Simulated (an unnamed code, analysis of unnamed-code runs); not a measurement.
# A hop of F in TlF3 (Pnma), charge +1

How high is the barrier when F changes place in TlF3 (Pnma)? The case: V_F hop (2.6 Å), charge +1, in a cell of 64 host atoms with 1 F taken out.

Program: the unnamed code. Level of theory: plane-wave PAW DFT, PBEsol; nudged elastic band between two relaxed defect structures at fixed charge in a uniform background. Results are calculated unless marked as measured.

Most raw output is cut from this account.

### 1. Starting point

The cell holds 63 atoms: 16 Tl and 47 F. Its edges and angles: a = 10.414 Å, b = 10.414 Å, c = 10.414 Å, α = 111.4°, β = 94.4°, γ = 124.0°. It derives from TlF3 (space group Pnma). Nearest the centre at fractional (0.249, 0.249, 0.501): F21 at 1.32 Å, Tl1 at 1.93 Å, Tl13 at 1.94 Å, F35 at 2.52 Å, F47 at 2.53 Å, F60 at 2.61 Å, F17 at 2.64 Å, F53 at 3.29 Å. The cell carries charge +1.

The cell's shortest repeat is 9.8 Å.

### 2. Relaxation of the start point, charge +1

The ends come first: from an unrelaxed start the top is counted from too high an energy, and the barrier comes out too low. Small random displacements break the symmetry of the ideal sites, so that the defect can distort if it gains by it. The charge of +1 is set by the electron count, and a uniform background keeps the cell neutral.

The input, qp1.start/input.yaml:

```yaml
crystal:
  lattice:
    - [-5.86865202, 7.07798335, 4.89000727]
    - [5.86865202, -7.07798335, 4.89000727]
    - [5.86865202, 7.07798335, -4.89000727]
  atoms:
    - { symbol: Tl, position: [0.35526517, 0.29462098, 0.68935581] }
    - { symbol: Tl, position: [0.35526517, 0.79462098, 0.18935581] }
    - { symbol: Tl, position: [0.85526517, 0.29462098, 0.18935581] }
    - { symbol: Tl, position: [0.85526517, 0.79462098, 0.68935581] }
    - { symbol: Tl, position: [0.35526517, 0.16590936, 0.06064419] }
    - { symbol: Tl, position: [0.35526517, 0.66590936, 0.56064419] }
    - { symbol: Tl, position: [0.85526517, 0.16590936, 0.56064419] }
    - { symbol: Tl, position: [0.85526517, 0.66590936, 0.06064419] }
[... 51 atom lines left out ...]
    - { symbol: F, position: [0.11576311, 0.25094955, 0.70336787] }
    - { symbol: F, position: [0.11576311, 0.75094955, 0.20336787] }
    - { symbol: F, position: [0.61576311, 0.25094955, 0.20336787] }
    - { symbol: F, position: [0.61576311, 0.75094955, 0.70336787] }
total_charge: 1
basis:
  ecutwfc: 420
  xc_grid: 2
hamiltonian:
  xc: pbesol
kpoints:
  mp_grid: { grid: [1, 1, 1] }
scf:
  occupations: { method: fixed }
  max_iter: 80
output:
  forces: true
relax:
  f_tol: 0.015
  max_steps: 70
  random_displacement: { amplitude: 0.03, seed: 9108 }
```

On the command line:

```
> dft run input.yaml --threads 8 --pin off --max-ram 14131MiB --backend cpu --events-out ev --progress --plain --runs-dir out
```

The job ended after 24 s (8 threads of Arm Neoverse V2, shared host; peak memory 1.1 GiB).

Step by step:

```csv
step,energy less that of the first step (eV),largest force component (eV/Å)
1,0.0000,1.5898
2,-0.8789,0.7372
3,-1.0446,0.3284
4,-1.1034,0.0911
5,-1.1128,0.0124
6,-1.1128,0.0124
7,-1.1132,0.0222
8,-1.1134,0.0105
9,-1.1134,0.0105
```

The atoms that moved most (Å, from the sites as typed, ahead of the random displacement, the mean shift of all atoms taken out):

```csv
atom,dx,dy,dz,length
F25,0.098,0.792,-0.108,0.805
Tl6,0.088,-0.037,0.215,0.236
F44,-0.029,-0.015,0.219,0.222
Tl13,-0.164,-0.029,-0.129,0.210
F47,0.053,-0.174,-0.092,0.204
F42,-0.181,-0.008,0.006,0.181
F45,0.044,0.140,-0.101,0.178
Tl1,-0.007,0.120,-0.126,0.174
```

Neighbours of F21 at the end:

```
atom  distance (Å)
 Tl1         2.215
Tl13         2.321
Tl10         2.495
 F53         2.649
 F35         2.654
 F46         2.744
 F17         2.756
 F47         2.777
```

Numbers from this step:

```yaml
free_energy: -218338.1105 eV
largest_move_from_the_ideal_geometry_of_this_structure_a_common_shift_of_the_far_atoms_taken_out: 0.8183 Å
```

The relaxation gained 1.113 eV and ended with a largest force component of 0.010 eV/Å.

### 3. Relaxation of the end point, charge +1

The end point is relaxed in the same cell and settings, so that the two energies compare.

The input, qp1.end/input.yaml:

```yaml
crystal:
  lattice:
    - [-5.86865202, 7.07798335, 4.89000727]
    - [5.86865202, -7.07798335, 4.89000727]
    - [5.86865202, 7.07798335, -4.89000727]
  atoms:
    - { symbol: Tl, position: [0.35526517, 0.29462098, 0.68935581] }
    - { symbol: Tl, position: [0.35526517, 0.79462098, 0.18935581] }
[... 10 atom lines left out ...]
    - { symbol: Tl, position: [0.14473483, 0.20537902, 0.31064419] }
[... 3 atom lines left out ...]
    - { symbol: F, position: [0.38423689, 0.24905045, 0.29663213] }
[... 3 atom lines left out ...]
    - { symbol: F, position: [0.295409, 0.410575, 0.54842] }
[... 3 atom lines left out ...]
    - { symbol: F, position: [0.11576311, 0.41239524, 0.36481356] }
[... 9 atom lines left out ...]
    - { symbol: F, position: [0.94235664, 0.08598591, 0.39362926] }
[... 2 atom lines left out ...]
    - { symbol: F, position: [0.44235664, 0.54872738, 0.85637074] }
[... 3 atom lines left out ...]
    - { symbol: F, position: [0.05764336, 0.95127262, 0.14362926] }
[... 3 atom lines left out ...]
    - { symbol: F, position: [0.05764336, 0.91401409, 0.60637074] }
    - { symbol: F, position: [0.55764336, 0.41401409, 0.60637074] }
[... 5 atom lines left out ...]
    - { symbol: F, position: [0.38423689, 0.08760476, 0.63518644] }
[... 6 atom lines left out ...]
    - { symbol: F, position: [0.11576311, 0.25094955, 0.70336787] }
[... 2 atom lines left out ...]
    - { symbol: F, position: [0.61576311, 0.75094955, 0.70336787] }
total_charge: 1
basis:
  ecutwfc: 420
  xc_grid: 2
hamiltonian:
  xc: pbesol
kpoints:
  mp_grid: { grid: [1, 1, 1] }
scf:
  occupations: { method: fixed }
  max_iter: 80
output:
  forces: true
relax:
  f_tol: 0.015
  max_steps: 70
  random_displacement: { amplitude: 0.03, seed: 9108 }
```

Wall time 23 s (8 threads); peak memory 1.1 GiB.

Relaxation path:

| step | energy less that of the first step (eV) | largest force component (eV/Å) |
| --- | --- | --- |
| 1 | 0.0000 | 1.1683 |
| 2 | -0.8225 | 0.6119 |
| 3 | -0.9883 | 0.2571 |
| 4 | -1.0513 | 0.0785 |
| 5 | -1.0626 | 0.0126 |
| 6 | -1.0626 | 0.0126 |
| 7 | -1.0629 | 0.0241 |
| 8 | -1.0631 | 0.0032 |
| 9 | -1.0631 | 0.0032 |

The atoms that moved most (Å, from the sites as typed, ahead of the random displacement, the mean shift of all atoms taken out):

```
atom      dx      dy      dz  length
 F53  -0.098  -0.784   0.106   0.797
Tl10  -0.088   0.037  -0.216   0.236
 F40   0.030   0.015  -0.221   0.223
 Tl1   0.163   0.029   0.128   0.209
 F35  -0.054   0.174   0.091   0.204
 F38   0.181   0.008  -0.006   0.181
 F33  -0.043  -0.139   0.101   0.177
Tl13   0.008  -0.120   0.125   0.174
```

Neighbours of F21 at the end:

```csv
atom,distance (Å)
Tl13,2.215
Tl1,2.321
Tl6,2.497
F25,2.649
F47,2.655
F34,2.745
F60,2.756
F35,2.776
```

Read from the output:

```yaml
free_energy: -218338.1105 eV
largest_move_from_the_ideal_geometry_of_this_structure_a_common_shift_of_the_far_atoms_taken_out: 0.8103 Å
```

The relaxation gained 1.063 eV and ended with a largest force component of 0.0032 eV/Å. The end lies within 1 meV of the start.

### 4. Nudged elastic band, charge +1

5 movable images are laid between the ends on a pair-potential path, which keeps atoms from colliding in the first guess. Each image feels the true force across the path and a spring force along it. The highest image is set to climb to the top of the path.

This step: plane-wave PAW DFT, PBEsol; nudged elastic band between two relaxed defect structures at fixed charge in a uniform background.

The input, qp1.neb/input.yaml:

```yaml
crystal:
  lattice:
    - [-5.86865202, 7.07798335, 4.89000727]
    - [5.86865202, -7.07798335, 4.89000727]
    - [5.86865202, 7.07798335, -4.89000727]
  atoms:
    - { symbol: Tl, position: [0.3506222, 0.28129755, 0.69663804] }
    - { symbol: Tl, position: [0.36014549, 0.79896475, 0.18933449] }
    - { symbol: Tl, position: [0.83580809, 0.28198043, 0.18167223] }
    - { symbol: Tl, position: [0.85697021, 0.79899562, 0.68614102] }
    - { symbol: Tl, position: [0.3565656, 0.16768403, 0.05923062] }
    - { symbol: Tl, position: [0.37442806, 0.69560308, 0.56501004] }
    - { symbol: Tl, position: [0.85416275, 0.16674563, 0.55931437] }
    - { symbol: Tl, position: [0.84898714, 0.65999722, 0.05816644] }
    - { symbol: Tl, position: [0.13912961, 0.33537894, 0.94232378] }
    - { symbol: Tl, position: [0.13943613, 0.82790906, 0.43416238] }
    - { symbol: Tl, position: [0.6403051, 0.3354658, 0.44435864] }
    - { symbol: Tl, position: [0.64050958, 0.82854173, 0.93391944] }
    - { symbol: Tl, position: [0.12926323, 0.17843601, 0.29406539] }
    - { symbol: Tl, position: [0.14159625, 0.70569301, 0.80974722] }
    - { symbol: Tl, position: [0.6527533, 0.21394166, 0.81179486] }
    - { symbol: Tl, position: [0.64447842, 0.70648689, 0.30936687] }
    - { symbol: F, position: [0.37880697, 0.24736985, 0.29420843] }
    - { symbol: F, position: [0.38281801, 0.74919853, 0.79223657] }
    - { symbol: F, position: [0.89038194, 0.25715693, 0.79919682] }
    - { symbol: F, position: [0.8874282, 0.7521936, 0.295717] }
    - { symbol: F, position: [0.20392112, 0.10629476, 0.45595961] }
    - { symbol: F, position: [0.20118322, 0.58956835, 0.95777727] }
    - { symbol: F, position: [0.70050452, 0.0819891, 0.94562258] }
    - { symbol: F, position: [0.70473903, 0.58888926, 0.45223549] }
    - { symbol: F, position: [0.16044004, 0.40990659, 0.42854972] }
    - { symbol: F, position: [0.11718556, 0.91396327, 0.86051362] }
    - { symbol: F, position: [0.61129827, 0.40957144, 0.86112813] }
    - { symbol: F, position: [0.61423524, 0.91266696, 0.36286648] }
    - { symbol: F, position: [0.29559078, 0.25291282, 0.89171478] }
    - { symbol: F, position: [0.29760376, 0.74745741, 0.38466263] }
    - { symbol: F, position: [0.79559574, 0.25301313, 0.38483792] }
    - { symbol: F, position: [0.79338539, 0.75050972, 0.87914893] }
    - { symbol: F, position: [0.44747247, 0.09431463, 0.89154206] }
    - { symbol: F, position: [0.44683651, 0.58991437, 0.39729337] }
    - { symbol: F, position: [0.93418366, 0.0768485, 0.39004852] }
    - { symbol: F, position: [0.93674418, 0.58145949, 0.89315547] }
    - { symbol: F, position: [0.4404753, 0.04829893, 0.35572839] }
    - { symbol: F, position: [0.43505946, 0.54234139, 0.84140826] }
    - { symbol: F, position: [0.93784909, 0.04746126, 0.85368638] }
    - { symbol: F, position: [0.94538152, 0.54177274, 0.35439594] }
    - { symbol: F, position: [0.05436327, 0.45204422, 0.65013345] }
    - { symbol: F, position: [0.0574172, 0.93660628, 0.12712862] }
    - { symbol: F, position: [0.56183937, 0.45548816, 0.14279594] }
    - { symbol: F, position: [0.57873917, 0.97136723, 0.63953951] }
    - { symbol: F, position: [0.05688322, 0.40754029, 0.11938896] }
    - { symbol: F, position: [0.06423827, 0.92262833, 0.60391733] }
    - { symbol: F, position: [0.53568635, 0.40929557, 0.59811211] }
    - { symbol: F, position: [0.56311103, 0.91945977, 0.1038292] }
    - { symbol: F, position: [0.19882459, 0.24512662, 0.11220289] }
    - { symbol: F, position: [0.20191574, 0.75153632, 0.61341173] }
    - { symbol: F, position: [0.70581189, 0.25785202, 0.61607539] }
    - { symbol: F, position: [0.70190444, 0.74887587, 0.11107532] }
    - { symbol: F, position: [0.38223903, 0.07938966, 0.62354903] }
    - { symbol: F, position: [0.38363196, 0.58795116, 0.13430303] }
    - { symbol: F, position: [0.88805096, 0.09467227, 0.14044337] }
    - { symbol: F, position: [0.8798575, 0.5892428, 0.63672939] }
    - { symbol: F, position: [0.30015002, 0.9134905, 0.04246629] }
    - { symbol: F, position: [0.79673153, 0.41189204, 0.04810641] }
    - { symbol: F, position: [0.79748757, 0.91313583, 0.5455343] }
    - { symbol: F, position: [0.11827334, 0.25381966, 0.70520975] }
    - { symbol: F, position: [0.11858301, 0.75167373, 0.20478848] }
    - { symbol: F, position: [0.60866875, 0.2510155, 0.20531931] }
    - { symbol: F, position: [0.60702592, 0.74575005, 0.69568759] }
total_charge: 1
basis:
  ecutwfc: 420
  xc_grid: 2
hamiltonian:
  xc: pbesol
kpoints:
  mp_grid: { grid: [1, 1, 1] }
scf:
  occupations: { method: fixed }
  max_iter: 80
output:
  forces: true
neb:
  images: 5
  f_tol: 0.03
  climbing: true
  initial_path: idpp
  max_iterations: 45
  order_check: true
  final_atoms:
    - { symbol: Tl, position: [0.3705038, 0.32312715, 0.70327948] }
    - { symbol: Tl, position: [0.35820976, 0.79600832, 0.18772617] }
[... 10 atom lines left out ...]
    - { symbol: Tl, position: [0.14918222, 0.22043089, 0.30081952] }
[... 3 atom lines left out ...]
    - { symbol: F, position: [0.38152742, 0.2478388, 0.29217536] }
[... 3 atom lines left out ...]
    - { symbol: F, position: [0.2958454, 0.39526045, 0.54145339] }
[... 3 atom lines left out ...]
    - { symbol: F, position: [0.11757486, 0.42228437, 0.37394837] }
[... 9 atom lines left out ...]
    - { symbol: F, position: [0.964117, 0.09232135, 0.39930813] }
[... 2 atom lines left out ...]
    - { symbol: F, position: [0.44244012, 0.56508922, 0.87029281] }
[... 3 atom lines left out ...]
    - { symbol: F, position: [0.06475621, 0.95941143, 0.15609021] }
[... 3 atom lines left out ...]
    - { symbol: F, position: [0.05286264, 0.91169283, 0.59993797] }
    - { symbol: F, position: [0.56555257, 0.42460759, 0.60725833] }
[... 5 atom lines left out ...]
    - { symbol: F, position: [0.33983729, 0.09167632, 0.56944605] }
[... 6 atom lines left out ...]
    - { symbol: F, position: [0.12106726, 0.25432013, 0.70329845] }
[... 2 atom lines left out ...]
    - { symbol: F, position: [0.61235855, 0.749492, 0.70166771] }
```

Elapsed: 4.2 min, on 8 threads; peak memory 4.3 GiB; 25 min of CPU time.

The path, image by image:

| image | path (Å) | energy (eV) | F21: x, y, z (Å) |
| --- | --- | --- | --- |
| 0 | 0.000 | 0.0000 | 2.103, 3.918, -0.713 |
| 1 | 0.493 | 0.0427 | 2.309, 3.800, -0.531 |
| 2 | 0.986 | 0.1364 | 2.593, 3.666, -0.277 |
| 3 | 1.479 | 0.1936 | 2.927, 3.525, 0.009 |
| 4 | 1.972 | 0.1381 | 3.264, 3.384, 0.294 |
| 5 | 2.466 | 0.0439 | 3.551, 3.249, 0.549 |
| 6 | 2.959 | 0.0000 | 3.761, 3.129, 0.732 |

Read from the output:

```yaml
free_energy: -218337.9169 eV
barrier_forward: 0.1936 eV
barrier_backward: 0.1936 eV
end_less_start: -3.62e-5 eV
hop_length: 2.336 Å
```

Track of the atom that was set to move:

| image | x (Å) | y (Å) | z (Å) | nearest neighbour | distance (Å) |
| --- | --- | --- | --- | --- | --- |
| 0 | 2.103 | 3.918 | -0.713 | Tl | 2.215 |
| 1 | 2.309 | 3.8 | -0.531 | Tl | 2.174 |
| 2 | 2.593 | 3.666 | -0.277 | Tl | 2.139 |
| 3 | 2.927 | 3.525 | 0.009 | Tl | 2.131 |
| 4 | 3.264 | 3.384 | 0.294 | Tl | 2.139 |
| 5 | 3.551 | 3.249 | 0.549 | Tl | 2.174 |
| 6 | 3.761 | 3.129 | 0.732 | Tl | 2.215 |

The band met its tolerance of 0.03 eV/Å after 6 iterations, with image 3 on top (the start counts as 0). F21, which moves farthest between the ends, has 3 Tl at 2.22 to 2.50 Å nearest at the start and 2 Tl at 2.13 Å at the top.

### 5. Single point at the start point, PBEsol, denser k-mesh

Three single points on a mesh of more k-points (start, top, end) test the sampling. The start is shown; top and end are run alike.

This step: plane-wave PAW DFT, PBEsol; single point of a defect supercell on a structure of the PBEsol path.

The input, qp1.start.mesh/input.yaml:

```yaml
crystal:
  lattice:
    - [-5.86865202, 7.07798335, 4.89000727]
    - [5.86865202, -7.07798335, 4.89000727]
    - [5.86865202, 7.07798335, -4.89000727]
  atoms:
    - { symbol: Tl, position: [0.3506222, 0.28129755, 0.69663804] }
    - { symbol: Tl, position: [0.36014549, 0.79896475, 0.18933449] }
[... 10 atom lines left out ...]
    - { symbol: Tl, position: [0.12926323, 0.17843601, 0.29406539] }
[... 3 atom lines left out ...]
    - { symbol: F, position: [0.37880697, 0.24736985, 0.29420843] }
[... 3 atom lines left out ...]
    - { symbol: F, position: [0.20392112, 0.10629476, 0.45595961] }
[... 3 atom lines left out ...]
    - { symbol: F, position: [0.16044004, 0.40990659, 0.42854972] }
[... 9 atom lines left out ...]
    - { symbol: F, position: [0.93418366, 0.0768485, 0.39004852] }
[... 2 atom lines left out ...]
    - { symbol: F, position: [0.43505946, 0.54234139, 0.84140826] }
[... 3 atom lines left out ...]
    - { symbol: F, position: [0.0574172, 0.93660628, 0.12712862] }
[... 3 atom lines left out ...]
    - { symbol: F, position: [0.06423827, 0.92262833, 0.60391733] }
    - { symbol: F, position: [0.53568635, 0.40929557, 0.59811211] }
[... 5 atom lines left out ...]
    - { symbol: F, position: [0.38223903, 0.07938966, 0.62354903] }
[... 6 atom lines left out ...]
    - { symbol: F, position: [0.11827334, 0.25381966, 0.70520975] }
[... 2 atom lines left out ...]
    - { symbol: F, position: [0.60702592, 0.74575005, 0.69568759] }
total_charge: 1
basis:
  ecutwfc: 420
  xc_grid: 2
hamiltonian:
  xc: pbesol
kpoints:
  mp_grid: { grid: [2, 2, 2], shift: [0.5, 0.5, 0.5] }
scf:
  occupations: { method: fixed }
  max_iter: 80
output:
  forces: true
  eigenvalues: true
checkpoint:
  write: "../qp1.start.mesh.run"
  compress: false
  write_wavefunctions: false
  write_every: 100000
```

It took 30 s on 8 threads; peak memory 4.7 GiB; 3.9 min of CPU time.

This step gave:

```
free energy : -218338.5089 eV
```

### 6. Barrier from single points, PBEsol, denser k-mesh

Analysis of the runs above: barrier from PBEsol single points on the PBEsol path.

It gives:

```
barrier forward  : 0.2148 eV
barrier backward : 0.2149 eV
end less start   : -7.18e-5 eV
```

This gives 0.215 eV against the band's 0.194 eV (backward 0.215 against 0.194 eV), so the sampling matters here.

### 7. Single point at the start point, r2SCAN

Three single points with a meta-GGA, at its higher cutoff of 500 eV, show what it does to the barrier on the path found. The start is shown; top and end are run alike.

This step: plane-wave PAW DFT, r2SCAN; single point of a defect supercell on a structure of the PBEsol path.

qp1.start.r2scan/input.yaml, as its differences from qp1.start.mesh/input.yaml of step 5:

```diff
@@ -33,8 +33,8 @@
 basis:
-  ecutwfc: 420
+  ecutwfc: 500
   xc_grid: 2
 hamiltonian:
-  xc: pbesol
+  xc: r2scan
 kpoints:
-  mp_grid: { grid: [2, 2, 2], shift: [0.5, 0.5, 0.5] }
+  mp_grid: { grid: [1, 1, 1] }
 scf:
@@ -46,3 +46,3 @@
 checkpoint:
-  write: "../qp1.start.mesh.run"
+  write: "../qp1.start.r2scan.run"
   compress: false
```

Elapsed: 7.6 s, on 8 threads; peak memory 1.6 GiB.

Read from the output:

```
free energy : -221391.4612 eV
```

### 8. Barrier from single points, r2SCAN

Analysis of the runs above: barrier from r2SCAN single points on the PBEsol path.

It gives:

| Quantity | Value |
| --- | --- |
| barrier forward | 0.2099 eV |
| barrier backward | 0.2099 eV |
| end less start | -5.83e-5 eV |

This gives 0.210 eV against the band's 0.194 eV.

[end of part 1 of 2]

[Logs are printed without paths, hosts, clocks, repeated set-up lines and the standing remarks that a program may print on its own settings, such as how far it seeks lower states.]

[Hosts, paths, dates, database ids (printed as entryN), source tags and the programs' standing remarks are cut or masked in the printed files.]
